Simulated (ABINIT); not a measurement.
# AlAs (F-43m): a self-consistent loop beyond G0W0, cycle by cycle

Wanted: G0W0 and self-consistent gaps of AlAs (F-43m), with the cost of the cycles.

Main program and level: ABINIT 10.8.3; LDA and many-body steps on it, plane waves.

**What was measured.**

- Gap 3.018 eV: lowest direct gap at Gamma; earlier measurement quoted from literature, technique not stated; 300 K; bulk crystal (pure AlAs, literature value used as model input) (quoted in “Simultaneous Measurement of Mid-Infrared Refractive Indices in Thin-Film Heterostructures: Methodology and Results for GaAs/AlGaAs”, 2023, arxiv:2301.08293).

### 1. The structure

The structure is cubic, space group F-43m (No. 216). The conventional cell has a = 5.661 Å, b = 5.661 Å, c = 5.661 Å, α = 90.00°, β = 90.00°, γ = 90.00°. Nearest to Al lie 4 As at 2.45 Å. Nearest to As lie 4 Al at 2.45 Å. Farther neighbours are not listed.

The cell and positions come from the Crystallography Open Database and are kept as given unless a step says otherwise.

### 2. Empty states on the mesh, 4×4×4 mesh, 43 bands

This step: ABINIT 10.8.3; DFT, LDA, plane waves, norm-conserving pseudopotentials.

The sums over transitions need many empty states on a uniform mesh; this step solves for them.

Contents of run.abi:

```
acell 3*1.0 Angstrom
rprim 
  0.000000000000 2.830400000000 2.830400000000
  2.830400000000 0.000000000000 2.830400000000
  2.830400000000 2.830400000000 -0.000000000000
ntypat 2
znucl 13 33
natom 2
typat 1 2
xred 
  0.000000000000 0.000000000000 0.000000000000
  0.250000000000 0.250000000000 0.250000000000
pp_dirpath "pseudos"
pseudos "Al.upf, As.upf"
ecut 34
ngkpt 4 4 4
nshiftk 1
shiftk 0 0 0
kptopt 1
chksymbreak 0
iscf -2
irdden 1
istwfk *1
nband 43
nbdbuf 4
tolwfr 1e-09
nstep 60
prtvol 0
indata_prefix "in"
outdata_prefix "out"
tmpdata_prefix "tmp"
```

On the command line:

```sh
OMP_NUM_THREADS=1 mpirun -n 4 abinit run.abi > log
```

Numbers of over 12 decimals in the logs are rounded to 6 here.

The log of the run:

```text
.Version 10.8.3 of ABINIT. v10.8.2 released Aug 2026.

 Symmetries : space group F-4 3 m (#216); Bravais cF (face-center cubic)
[... echo of the input left out ...]
== DATASET  1 ==================================================================
-   mpi_nproc: 4, omp_nthreads: 1 (-1 if OMP is not activated)

--- !DatasetInfo
iteration_state: {dtset: 1, }
dimensions: {natom: 2, nkpt: 8, mband: 43, nsppol: 1, nspinor: 1, nspden: 1, mpw: 2914, }
cutoff_energies: {ecut:  34.0, pawecutdg:  -1.0, }
[...]
1.07847    1.08481    1.08481    1.08481    1.15177    1.15177    1.15177    1.44122
   1.46708    1.46708    1.46708    1.53602    1.53602    1.61876    1.61876    1.61876
   1.63259    1.63268    1.63986
 prteigrs : prtvol=0 or 1, do not print more k-points.

== END DATASET(S) ==============================================================
================================================================================

 -outvars: echo values of variables after computation  --------
            nband          43
             nkpt           8
          spgroup         216
 [... the other variables as echoed above ...]

 Calculation completed.
```

Wall time 9.2 s (4 MPI ranks of Arm Neoverse V2, shared host); peak memory 0.27 GiB; 36 s of CPU time.

This step gave:

```yaml
gap: 1.351 eV
k_of_the_valence_top: 0, 0, 0
k_of_the_conduction_bottom: 0.5, 0.5, 0
least_direct_gap: 1.835 eV
k_points_computed: 8
lowest_point_of_the_top_converged_band_above_the_valence_top: 35.02 eV
```

On this mesh the gap is 1.351 eV.

The density comes from a self-consistent run that is not shown.

### 3. Screening, 4×4×4 mesh, 39 bands, screening to 106.1 eV

The RPA dielectric matrix is built and inverted for each q.

This step: RPA screening on LDA, plane waves, norm-conserving pseudopotentials.

run.abi, as its differences from that of step 2:

```diff
@@ -20,10 +20,11 @@
 chksymbreak 0
-iscf -2
-irdden 1
 istwfk *1
-nband 43
-nbdbuf 4
-tolwfr 1e-09
-nstep 60
-prtvol 0
+occopt 1
+irdwfk 1
+optdriver 3
+nband 39
+ecuteps 3.9
+inclvkb 2
+awtr 1
+symchi 1
 indata_prefix "in"
```

The log of the run:

```text
.Version 10.8.3 of ABINIT. v10.8.2 released Aug 2026.

 Symmetries : space group F-4 3 m (#216); Bravais cF (face-center cubic)
[... echo of the input left out ...]
== DATASET  1 ==================================================================
-   mpi_nproc: 4, omp_nthreads: 1 (-1 if OMP is not activated)

--- !DatasetInfo
iteration_state: {dtset: 1, }
dimensions: {natom: 2, nkpt: 8, mband: 39, nsppol: 1, nspinor: 1, nspden: 1, mpw: 2914, }
cutoff_energies: {ecut:  34.0, pawecutdg:  -1.0, }
electrons: {nelect:   1.80000000E+01, charge:   0.00000000E+00, occopt:   1.00000000E+00, tsmear:   1.00000000E-02, }

 SCREENING: Calculation of the susceptibility and dielectric matrices

 Based on a program developped by R.W. Godby, V. Olevano, G. Onida, and L. Reining.
 Incorporated in ABINIT by V. Olevano, G.-M. Rignanese, and M. Torrent.
.Using double precision arithmetic ; gwpc =  8

[... cell and pseudopotentials left out ...]
--------------------------------------------------------------------------------

 ==== K-mesh for the wavefunctions ====
 Number of points in the irreducible wedge :     8
[... list of points left out ...]
 Together with 24 symmetry operations and time-reversal symmetry
 yields    64 points in the full Brillouin Zone.

 ==== Q-mesh for the screening function ====
 Number of points in the irreducible wedge :     8
[... list of points left out ...]
 Together with 24 symmetry operations and time-reversal symmetry
 yields    64 points in the full Brillouin Zone.

 setmesh: FFT mesh size selected  =    27x   27x   27
          total number of points  =        19683

 vcoul_init : cutoff-mode = AUXILIARY_FUNCTION
 q-points for optical limit:   1
     1)      0.000010    0.000020    0.000030

- screening: taking advantage of time-reversal symmetry
- Maximum band index for partially occupied states nbvw = 9
- Remaining bands to be divided among processors   nbcw = 30
- Number of bands treated by each node ~7

 Number of electrons calculated from density =   18.0000; Expected =   18.0000
 average of density, n =  0.058817
 r_s =    1.5952
 omega_plasma =   23.3941 [eV]

 calculating chi0 at frequencies [eV] :
  1    0.000000E+00    0.000000E+00
  2    0.000000E+00    2.339413E+01

--------------------------------------------------------------------------------
  q-point number  1        q = ( 0.000000, 0.000000, 0.000000) [r.l.u.]
--------------------------------------------------------------------------------
[... chi0 elements left out ...]
 For q-point:  0.000010 0.000020 0.000030
  dielectric constant =  15.7611
  dielectric constant without local fields =  17.6744

  Average fulfillment of the sum rule on Im[epsilon] for q-point    1 :     37.88  [%]
[... wings left out ...]
  q-point number  2        q = ( 0.250000, 0.000000, 0.000000) [r.l.u.]
--------------------------------------------------------------------------------
[... chi0 elements left out ...]
  Average fulfillment of the sum rule on Im[epsilon] for q-point    2 :     48.60  [%]

 [... 6 further q-points ...]
```

It took 5.9 s on 4 MPI ranks; peak memory 0.48 GiB.

Numbers from this step:

```yaml
eps_infinity_with_local_fields_on_this_mesh_along_the_program_s_q_direction: 15.76
the_same_without_local_fields: 17.67
plasma_frequency: 23.39 eV
plane_waves_in_the_screening_matrix: 113
```

Local fields lower ε∞ by 11 %. On a Γ-centred mesh this coarse the value itself is usually too large, while a short band sum pulls it down.

### 4. G0W0

The self-energy is evaluated for the states that the input lists, and the levels follow from it, in one-shot runs by the linearised quasiparticle equation.

This step: G0W0 on LDA, plane waves, norm-conserving pseudopotentials.

run.abi, as its differences from that of step 3:

```diff
@@ -23,8 +23,17 @@
 irdwfk 1
-optdriver 3
+optdriver 4
 nband 39
+gwcalctyp 0
+ecutsigx 34
+symsigma 1
+nkptgw 2
+kptgw 
+  0.0000000000 0.0000000000 0.0000000000
+  0.5000000000 0.5000000000 0.0000000000
+bdgw 
+  7 13
+  8 11
 ecuteps 3.9
-inclvkb 2
-awtr 1
-symchi 1
+irdscr 1
+ppmodel 1
 indata_prefix "in"
```

The log of the run:

```text
.Version 10.8.3 of ABINIT. v10.8.2 released Aug 2026.

 Symmetries : space group F-4 3 m (#216); Bravais cF (face-center cubic)
[... echo of the input left out ...]
== DATASET  1 ==================================================================
-   mpi_nproc: 4, omp_nthreads: 1 (-1 if OMP is not activated)

--- !DatasetInfo
iteration_state: {dtset: 1, }
dimensions: {natom: 2, nkpt: 8, mband: 39, nsppol: 1, nspinor: 1, nspden: 1, mpw: 2914, }
cutoff_energies: {ecut:  34.0, pawecutdg:  -1.0, }
electrons: {nelect:   1.80000000E+01, charge:   0.00000000E+00, occopt:   1.00000000E+00, tsmear:   1.00000000E-02, }

 SIGMA: Calculation of the GW corrections

 Based on a program developped by R.W. Godby, V. Olevano, G. Onida, and L. Reining.
 Incorporated in ABINIT by V. Olevano, G.-M. Rignanese, and M. Torrent.
.Using double precision arithmetic ; gwpc =  8

[... cell and pseudopotentials left out ...]
--------------------------------------------------------------------------------

 ==== K-mesh for the wavefunctions ====
 Number of points in the irreducible wedge :     8
[... list of points left out ...]
 Together with 24 symmetry operations and time-reversal symmetry
 yields    64 points in the full Brillouin Zone.

 ==== Q-mesh for screening function ====
 Number of points in the irreducible wedge :     8
[... list of points left out ...]
 Together with 24 symmetry operations and time-reversal symmetry
 yields    64 points in the full Brillouin Zone.

 vcoul_init : cutoff-mode = AUXILIARY_FUNCTION
 q-points for optical limit:   1
     1)      0.000010    0.000020    0.000030
 setmesh: FFT mesh size selected  =    40x   40x   40
          total number of points  =        64000

 Number of electrons calculated from density =   18.0000; Expected =   18.0000
 average of density, n =  0.058817
 r_s =    1.5952
 omega_plasma =   23.3941 [eV]

 === KS Band Gaps ===
  >>>> For spin  1
   Minimum direct gap =   1.8347 [eV], located at k-point      :   0.0000  0.0000  0.0000
   Fundamental gap    =   1.3509 [eV], Top of valence bands at :   0.0000  0.0000  0.0000
                                       Bottom of conduction at :   0.5000  0.5000  0.0000
 SIGMA fundamental parameters:
 PLASMON POLE MODEL  1
 number of plane-waves for SigmaX                 2891
 number of plane-waves for SigmaC and W            113
 number of plane-waves for wavefunctions          2891
 number of bands                                    39
 number of independent spin polarizations            1
 number of spinorial components                      1
 number of k-points in IBZ                           8
 number of q-points in IBZ                           8
 number of symmetry operations                      24
 number of k-points in BZ                           64
 number of q-points in BZ                           64
 number of frequencies for dSigma/dE                 9
 frequency step for dSigma/dE [eV]                0.25
 number of omega for Sigma on real axis              0
 max omega for Sigma on real axis  [eV]           0.00
 zcut for avoiding poles [eV]                     0.10

 EPSILON^-1 parameters (SCR file):
 dimension of the eps^-1 matrix on file            113
 dimension of the eps^-1 matrix used               113
 number of plane-waves for wavefunctions          2891
 number of bands                                    39
 number of q-points in IBZ                           8
 number of frequencies                               2
 number of real frequencies                          1
 number of imag frequencies                          1

 matrix elements of self-energy operator (all in [eV])

 Perturbative Calculation

--- !SelfEnergy_ee
iteration_state: {dtset: 1, }
kpoint     : [   0.000,    0.000,    0.000, ]
spin       : 1
KS_gap     :    1.835
QP_gap     :    2.879
Delta_QP_KS:    1.044
data: !SigmaeeData |
     Band     E0 <VxcDFT>   SigX SigC(E0)      Z dSigC/dE  Sig(E)    E-E0       E
        7   3.709 -12.770 -15.317   1.958   0.785  -0.274 -13.232  -0.462   3.247
        8   3.709 -12.770 -15.317   1.958   0.785  -0.274 -13.232  -0.462   3.247
        9   3.709 -12.770 -15.317   1.958   0.785  -0.274 -13.232  -0.462   3.247
       10   5.544 -11.842  -7.656  -3.451   0.792  -0.262 -11.260   0.583   6.126
       11   7.973  -9.499  -4.835  -3.985   0.785  -0.273  -8.966   0.533   8.506
       12   7.973  -9.499  -4.835  -3.985   0.785  -0.273  -8.966   0.533   8.506
       13   7.973  -9.499  -4.835  -3.985   0.785  -0.273  -8.966   0.533   8.506

--- !SelfEnergy_ee
iteration_state: {dtset: 1, }
kpoint     : [   0.500,    0.500,    0.000, ]
spin       : 1
KS_gap     :    3.523
QP_gap     :    4.497
Delta_QP_KS:    0.974
data: !SigmaeeData |
     Band     E0 <VxcDFT>   SigX SigC(E0)      Z dSigC/dE  Sig(E)    E-E0       E
        8   1.536 -11.442 -14.619   2.417   0.770  -0.298 -12.028  -0.586   0.950
        9   1.536 -11.442 -14.619   2.417   0.770  -0.298 -12.028  -0.586   0.950
       10   5.060  -8.534  -4.576  -3.474   0.801  -0.248  -8.146   0.388   5.447
       11   5.922  -9.156  -5.076  -3.454   0.798  -0.252  -8.656   0.500   6.422

== END DATASET(S) ==============================================================
================================================================================

 -outvars: echo values of variables after computation  --------
           etotal      0.0000000000E+00
            nband          39
             nkpt           8
          spgroup         216
 [... the other variables as echoed above ...]

 Calculation completed.
```

Run time: 3.2 s. Hardware: 4 MPI ranks; peak memory 0.5 GiB; 12 s of CPU time.

This step gave:

```yaml
g0w0_gap_on_the_points_computed: 2.2 eV
starting_gap_on_the_mesh: 1.351 eV
k_of_the_valence_top: 0, 0, 0
k_of_the_conduction_bottom: 0.5, 0.5, 0
z_at_the_valence_top: 0.785
z_at_the_conduction_bottom: 0.801
least_direct_g0w0_gap_on_the_computed_points: 2.879 eV
```

The gap on the mesh goes from 1.35 eV to 2.20 eV, a correction of +0.85 eV.

### 5. evGW0, cycle 1

This step: evGW0 on LDA, plane waves, norm-conserving pseudopotentials.

run.abi, as its differences from that of step 4:

```diff
@@ -25,12 +25,24 @@
 nband 39
-gwcalctyp 0
+gwcalctyp 10
 ecutsigx 34
 symsigma 1
-nkptgw 2
+nkptgw 8
 kptgw 
   0.0000000000 0.0000000000 0.0000000000
+  0.2500000000 0.0000000000 0.0000000000
+  0.5000000000 0.0000000000 0.0000000000
+  0.2500000000 0.2500000000 0.0000000000
+  0.5000000000 0.2500000000 0.0000000000
+  -0.2500000000 0.2500000000 0.0000000000
   0.5000000000 0.5000000000 0.0000000000
+  -0.2500000000 0.5000000000 0.2500000000
 bdgw 
-  7 13
-  8 11
+  1 13
+  1 13
+  1 13
+  1 13
+  1 13
+  1 13
+  1 13
+  1 13
 ecuteps 3.9
```

The log of the run:

```text
.Version 10.8.3 of ABINIT. v10.8.2 released Aug 2026.

 Symmetries : space group F-4 3 m (#216); Bravais cF (face-center cubic)
[... echo of the input left out ...]
== DATASET  1 ==================================================================
-   mpi_nproc: 4, omp_nthreads: 1 (-1 if OMP is not activated)

--- !DatasetInfo
iteration_state: {dtset: 1, }
dimensions: {natom: 2, nkpt: 8, mband: 39, nsppol: 1, nspinor: 1, nspden: 1, mpw: 2914, }
cutoff_energies: {ecut:  34.0, pawecutdg:  -1.0, }
electrons: {nelect:   1.80000000E+01, charge:   0.00000000E+00, occopt:   1.00000000E+00, tsmear:   1.00000000E-02, }

 SIGMA: Calculation of the GW corrections

 Based on a program developped by R.W. Godby, V. Olevano, G. Onida, and L. Reining.
 Incorporated in ABINIT by V. Olevano, G.-M. Rignanese, and M. Torrent.
.Using double precision arithmetic ; gwpc =  8

[... cell and pseudopotentials left out ...]
--------------------------------------------------------------------------------

 ==== K-mesh for the wavefunctions ====
 Number of points in the irreducible wedge :     8
[... list of points left out ...]
 Together with 24 symmetry operations and time-reversal symmetry
 yields    64 points in the full Brillouin Zone.

 ==== Q-mesh for screening function ====
 Number of points in the irreducible wedge :     8
[... list of points left out ...]
 Together with 24 symmetry operations and time-reversal symmetry
 yields    64 points in the full Brillouin Zone.

 vcoul_init : cutoff-mode = AUXILIARY_FUNCTION
 q-points for optical limit:   1
     1)      0.000010    0.000020    0.000030
 setmesh: FFT mesh size selected  =    40x   40x   40
          total number of points  =        64000

 Number of electrons calculated from density =   18.0000; Expected =   18.0000
[...]
QP_gap     :    4.497
Delta_QP_KS:    0.974
data: !SigmaeeData |
     Band     E_DFT   <VxcDFT>   E(N-1)  <Hhartree>   SigX  SigC[E(N-1)]    Z     dSigC/dE  Sig[E(N)]  DeltaE  E(N)_pert E(N)_diago
[...]
--- !SelfEnergy_ee
iteration_state: {dtset: 1, }
kpoint     : [  -0.250,    0.500,    0.250, ]
spin       : 1
KS_gap     :    7.098
QP_gap     :    8.049
Delta_QP_KS:    0.951
data: !SigmaeeData |
     Band     E_DFT   <VxcDFT>   E(N-1)  <Hhartree>   SigX  SigC[E(N-1)]    Z     dSigC/dE  Sig[E(N)]  DeltaE  E(N)_pert E(N)_diago
[...]
12     9.329    -9.600     9.329    18.930    -4.407    -4.530     0.775    -0.290    -9.086     0.515     9.844    10.026
       13     9.706    -9.156     9.706    18.862    -4.226    -4.161     0.787    -0.271    -8.551     0.606    10.312    10.476

 New Fermi energy :        1.592011E-01 Ha ,    4.332083E+00 eV
 New Exchange energy :    -9.100706E+00 Ha ,   -2.476428E+02 eV

 === QP Band Gaps ===
  >>>> For spin  1
   Minimum direct gap =   3.1583 [eV], located at k-point      :   0.0000  0.0000  0.0000
   Fundamental gap    =   2.4230 [eV], Top of valence bands at :   0.0000  0.0000  0.0000
                                       Bottom of conduction at :   0.5000  0.5000  0.0000

 writing QP data on file : out_QPS

 Convergence of QP corrections
 >>>>> For spin  1 <<<<<
.  kptgw no:  1; Maximum DeltaE = (   1.887   0.028) for band index:  4
.  kptgw no:  2; Maximum DeltaE = (   1.809   0.098) for band index:  4
.  kptgw no:  3; Maximum DeltaE = (   1.882   0.036) for band index:  5
[...]
.  kptgw no:  7; Maximum DeltaE = (   1.865   0.053) for band index:  5
.  kptgw no:  8; Maximum DeltaE = (   1.863   0.071) for band index:  5

== END DATASET(S) ==============================================================
================================================================================

 -outvars: echo values of variables after computation  --------
           etotal      0.0000000000E+00
            nband          39
             nkpt           8
          spgroup         216
 [... the other variables as echoed above ...]

 Calculation completed.
```

It took 20 s on 4 MPI ranks; peak memory 0.87 GiB; 80 s of CPU time.

This step gave:

- quasiparticle gap on the mesh: 2.423 eV
- gap of the density functional on the mesh: 1.351 eV
- k of the valence top: 0, 0, 0
- k of the conduction bottom: 0.5, 0.5, 0
- Z at the valence top: 0.785
- Z at the conduction bottom: 0.801
- least direct quasiparticle gap on the computed points: 3.158 eV

Against G0W0 in ABINIT (4×4×4 mesh, 39 bands, screening to 106.1 eV, Godby-Needs plasmon pole), the gap moves by +0.223 eV. This first cycle still uses the starting levels; it takes the full correction, at all points of the mesh, and its linearised value is 2.200 eV.

### 6. evGW0, cycle 2

The corrected levels of the last cycle go back in.

run.abi, as its differences from that of step 5:

```diff
@@ -50,2 +50,3 @@
 ppmodel 1
+irdqps 1
 indata_prefix "in"
```

The log of the run:

```text
.Version 10.8.3 of ABINIT. v10.8.2 released Aug 2026.

 Symmetries : space group F-4 3 m (#216); Bravais cF (face-center cubic)
[... echo of the input left out ...]
== DATASET  1 ==================================================================
-   mpi_nproc: 4, omp_nthreads: 1 (-1 if OMP is not activated)

--- !DatasetInfo
iteration_state: {dtset: 1, }
dimensions: {natom: 2, nkpt: 8, mband: 39, nsppol: 1, nspinor: 1, nspden: 1, mpw: 2914, }
cutoff_energies: {ecut:  34.0, pawecutdg:  -1.0, }
[...]
.  kptgw no:  3; Maximum DeltaE = (  -0.000   0.145) for band index:  2
[...]
.  kptgw no:  7; Maximum DeltaE = (   0.054   0.102) for band index:  1
.  kptgw no:  8; Maximum DeltaE = (   0.002   0.172) for band index:  2

== END DATASET(S) ==============================================================
================================================================================

 -outvars: echo values of variables after computation  --------
           etotal      0.0000000000E+00
            nband          39
             nkpt           8
          spgroup         216
 [... the other variables as echoed above ...]

 Calculation completed.
```

The job ended after 20 s (4 MPI ranks; peak memory 0.76 GiB; 80 s of CPU time).

This step gave:

| Quantity | Value |
| --- | --- |
| quasiparticle gap on the mesh | 2.314 eV |
| gap of the density functional on the mesh | 1.351 eV |
| k of the valence top | 0, 0, 0 |
| k of the conduction bottom | 0.5, 0.5, 0 |
| least direct quasiparticle gap on the computed points | 3 eV |

Against the cycle before, the gap moves by −0.109 eV.

[end of part 1 of 3]

[Paths, hosts, dates, memory and timing lines, banners, echoed tables and standing remarks are left out of the program output.]

[Logs are printed without paths, hosts, clocks, repeated set-up lines and the standing remarks that a program may print on its own settings, such as how far it seeks lower states.]

[Runs of the session that timed out or met a known fault of the program may be left out.]

[Hosts, paths, dates, database ids (printed as entryN), source tags and the programs' standing remarks are cut or masked in the printed files.]

[G0W0 gaps are taken among the corrected bands and points alone; a level outside them can change the order at an edge.]

[Where the unnamed code stands beside ABINIT at settings called matched, ABINIT's density can come from a denser mesh and the files from another edition; pairs whose starting gaps differed by over 0.03 eV were left out, so agreement reads better than it is.]
